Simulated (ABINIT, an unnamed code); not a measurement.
## CaC2 (Immm): G0W0 on several meshes in ABINIT

Wanted: mesh dependence and cost of G0W0 for CaC2 (Immm).

Calculated with ABINIT 10.8.3; PBEsol and many-body steps on it, plane waves.

Most raw output is cut from this account.

**1. Set-up**

The structure is orthorhombic, space group Immm (No. 71). The conventional cell has a = 3.790 Å, b = 4.887 Å, c = 5.360 Å, α = 90.00°, β = 90.00°, γ = 90.00°. Nearest to Ca lie 8 C at 2.62 to 2.75 Å. C has 1 C at 1.26 Å and 4 Ca at 2.62 to 2.75 Å nearest. Farther neighbours are not listed.

The cell and positions are those that the Materials Project relaxed with its own functionals (PBE, PBE+U or r2SCAN), kept fixed.

**2. Empty states on the mesh, 4×4×4 mesh, 97 bands**

This step: ABINIT 10.8.3; DFT, PBEsol, plane waves, norm-conserving pseudopotentials.

The sums over transitions need many empty states on a uniform mesh; this step solves for them.

Contents of run.abi:

```
acell 3*1.0 Angstrom
rprim 
  -1.894876555000 2.443261230000 2.680131180000
  1.894876555000 -2.443261230000 2.680131180000
  1.894876555000 2.443261230000 -2.680131180000
ntypat 2
znucl 20 6
natom 3
typat 1 2 2
xred 
  0.000000000000 0.000000000000 0.000000000000
  0.371239070000 0.500000000000 0.871239070000
  0.628760930000 0.500000000000 0.128760930000
pp_dirpath "pseudos"
pseudos "Ca.upf, C.upf"
ecut 37
ngkpt 4 4 4
nshiftk 1
shiftk 0 0 0
kptopt 1
chksymbreak 0
iscf -2
irdden 1
istwfk *1
nband 97
nbdbuf 8
tolwfr 1e-09
nstep 60
prtvol 0
indata_prefix "in"
outdata_prefix "out"
tmpdata_prefix "tmp"
```

The run is started by

```bash
> OMP_NUM_THREADS=1 mpirun -n 4 abinit run.abi > log
```

Wall time 49 s (4 MPI ranks of Arm Neoverse V1, shared host); peak memory 0.36 GiB; 3.2 min of CPU time.

Numbers from this step:

```yaml
gap: 2.291 eV
k_of_the_valence_top: 0.25, -0.25, 0.25
k_of_the_conduction_bottom: 0, 0, 0
least_direct_gap: 2.601 eV
k_points_computed: 18
lowest_point_of_the_top_converged_band_above_the_valence_top: 68.2233 eV
```

On this mesh the gap is 2.291 eV.

The density comes from a self-consistent run that is not shown.

**3. Screening, 4×4×4 mesh, 41 bands, screening to 114.3 eV**

The RPA dielectric matrix is built and inverted for each q.

This step: RPA screening on PBEsol, plane waves, norm-conserving pseudopotentials.

Changes to run.abi since step 2:

```diff
@@ -21,10 +21,11 @@
 chksymbreak 0
-iscf -2
-irdden 1
 istwfk *1
-nband 97
-nbdbuf 8
-tolwfr 1e-09
-nstep 60
-prtvol 0
+occopt 1
+irdwfk 1
+optdriver 3
+nband 41
+ecuteps 4.2
+inclvkb 2
+awtr 1
+symchi 1
 indata_prefix "in"
```

The job ended after 86 s (4 MPI ranks; peak memory 2.1 GiB).

Numbers from this step:

- ε∞ with local fields, on this mesh, along the program's q direction: 3.618
- the same without local fields: 4.342
- plasma frequency: 22.36 eV
- plane waves in the screening matrix: 139

Local fields lower ε∞ by 17 %. On a Γ-centred mesh this coarse the value itself is usually too large, while a short band sum pulls it down.

**4. 4×4×4**

The self-energy is evaluated for the states that the input lists, and the levels follow from it, in one-shot runs by the linearised quasiparticle equation.

This step: G0W0 on PBEsol, plane waves, norm-conserving pseudopotentials.

Changes to run.abi since step 3:

```diff
@@ -24,8 +24,17 @@
 irdwfk 1
-optdriver 3
+optdriver 4
 nband 41
+gwcalctyp 0
+ecutsigx 37
+symsigma 1
+nkptgw 2
+kptgw 
+  0.2500000000 -0.2500000000 0.2500000000
+  0.0000000000 0.0000000000 0.0000000000
+bdgw 
+  8 11
+  8 11
 ecuteps 4.2
-inclvkb 2
-awtr 1
-symchi 1
+irdscr 1
+ppmodel 1
 indata_prefix "in"
```

Elapsed: 13 s, on 4 MPI ranks; peak memory 1.9 GiB.

Numbers from this step:

| Quantity | Value |
| --- | --- |
| G0W0 gap on the points computed | 4.43 eV |
| starting gap on the mesh | 2.291 eV |
| k of the valence top | 0.25, -0.25, 0.25 |
| k of the conduction bottom | 0, 0, 0 |
| Z at the valence top | 0.78 |
| Z at the conduction bottom | 0.819 |
| least direct G0W0 gap on the computed points | 4.773 eV |

The gap on the mesh goes from 2.29 eV to 4.43 eV, a correction of +2.14 eV.

**5. Empty states on the mesh, 6×6×6 mesh, 45 bands**

This step: DFT, PBEsol, plane waves, norm-conserving pseudopotentials.

Changes to run.abi since step 4:

```diff
@@ -16,3 +16,3 @@
 ecut 37
-ngkpt 4 4 4
+ngkpt 6 6 6
 nshiftk 1
@@ -21,20 +21,10 @@
 chksymbreak 0
+iscf -2
+irdden 1
 istwfk *1
-occopt 1
-irdwfk 1
-optdriver 4
-nband 41
-gwcalctyp 0
-ecutsigx 37
-symsigma 1
-nkptgw 2
-kptgw 
-  0.2500000000 -0.2500000000 0.2500000000
-  0.0000000000 0.0000000000 0.0000000000
-bdgw 
-  8 11
-  8 11
-ecuteps 4.2
-irdscr 1
-ppmodel 1
+nband 45
+nbdbuf 4
+tolwfr 1e-09
+nstep 60
+prtvol 0
 indata_prefix "in"
```

The job ended after 40 s (4 MPI ranks; peak memory 0.37 GiB).

Numbers from this step:

* gap: 2.343 eV
* k of the valence top: 0.3333, -0.1667, 0.1667
* k of the conduction bottom: 0, 0, 0
* least direct gap: 2.601 eV
* k points computed: 46
* lowest point of the top converged band, above the valence top: 34.71 eV

On this mesh the gap is 2.343 eV.

**6. Screening, 6×6×6 mesh, 41 bands, screening to 114.3 eV**

This step: RPA screening on PBEsol, plane waves, norm-conserving pseudopotentials.

Changes to run.abi since step 5:

```diff
@@ -21,10 +21,11 @@
 chksymbreak 0
-iscf -2
-irdden 1
 istwfk *1
-nband 45
-nbdbuf 4
-tolwfr 1e-09
-nstep 60
-prtvol 0
+occopt 1
+irdwfk 1
+optdriver 3
+nband 41
+ecuteps 4.2
+inclvkb 2
+awtr 1
+symchi 1
 indata_prefix "in"
```

Run time: 12 min. Hardware: 4 MPI ranks; peak memory 5.1 GiB; 48 min of CPU time.

Numbers from this step:

| Property | Result |
| --- | --- |
| ε∞ with local fields, on this mesh, along the program's q direction | 3.575 |
| the same without local fields | 4.291 |
| plasma frequency | 22.36 eV |
| plane waves in the screening matrix | 139 |

**7. 6×6×6**

This step: G0W0 on PBEsol, plane waves, norm-conserving pseudopotentials.

Changes to run.abi since step 6:

```diff
@@ -24,8 +24,17 @@
 irdwfk 1
-optdriver 3
+optdriver 4
 nband 41
+gwcalctyp 0
+ecutsigx 37
+symsigma 1
+nkptgw 2
+kptgw 
+  0.3333333333 -0.1666666667 0.1666666667
+  0.0000000000 0.0000000000 0.0000000000
+bdgw 
+  8 11
+  8 11
 ecuteps 4.2
-inclvkb 2
-awtr 1
-symchi 1
+irdscr 1
+ppmodel 1
 indata_prefix "in"
```

The job ended after 39 s (4 MPI ranks; peak memory 4.5 GiB).

This step gave:

```
G0W0 gap on the points computed              : 4.502 eV
starting gap on the mesh                     : 2.343 eV
k of the valence top                         : 0.3333, -0.1667, 0.1667
k of the conduction bottom                   : 0, 0, 0
Z at the valence top                         : 0.779
Z at the conduction bottom                   : 0.818
least direct G0W0 gap on the computed points : 4.778 eV
```

Against G0W0 in ABINIT (4×4×4 mesh, 41 bands, screening to 114.3 eV, Godby-Needs plasmon pole), the gap moves by +0.072 eV.

**8. Side by side**

Times are wall times on 4 MPI ranks of Arm Neoverse V1, shared host, good to a factor of about two. A run's time includes the screening step that it read.

```csv
run,mesh,bands,screening cutoff (eV),DFT gap (eV),gap on the mesh (eV),direct (eV),ε∞ used,time
4×4×4,4×4×4,41,114.3,2.291,4.430,4.773,3.62,99 s
6×6×6,6×6×6,41,114.3,2.343,4.502,4.778,3.57,13 min
```

**9. Results**

| Item | Value |
| --- | --- |
| 4×4×4 | 4.430 eV |
| 6×6×6 | 4.502 eV |
| known limits | not at the basis limit; coarse k mesh |

6×6×6: +0.072 eV against 4×4×4, +0.052 eV of it in the start. Bands and cutoff are finite, so the gap is not at the basis limit. The miss can reach some tenths of an eV and take either sign; the mesh is an error of its own. In the G0W0 runs levels were corrected at 2 k points alone, so a gap called «on the mesh» is the least over those, and an edge elsewhere would be missed. The 4×4×4 mesh is coarse for this cell, which bears on the long-range parts of exchange and screening.

[Paths, hosts, dates, memory and timing lines, banners, echoed tables and standing remarks are left out of the program output.]

[Logs are printed without paths, hosts, clocks, repeated set-up lines and the standing remarks that a program may print on its own settings, such as how far it seeks lower states.]

[Runs of the session that timed out or met a known fault of the program may be left out.]

[Hosts, paths, dates, database ids (printed as entryN), source tags and the programs' standing remarks are cut or masked in the printed files.]

[G0W0 gaps are taken among the corrected bands and points alone; a level outside them can change the order at an edge.]

[Where the unnamed code stands beside ABINIT at settings called matched, ABINIT's density can come from a denser mesh and the files from another edition; pairs whose starting gaps differed by over 0.03 eV were left out, so agreement reads better than it is.]
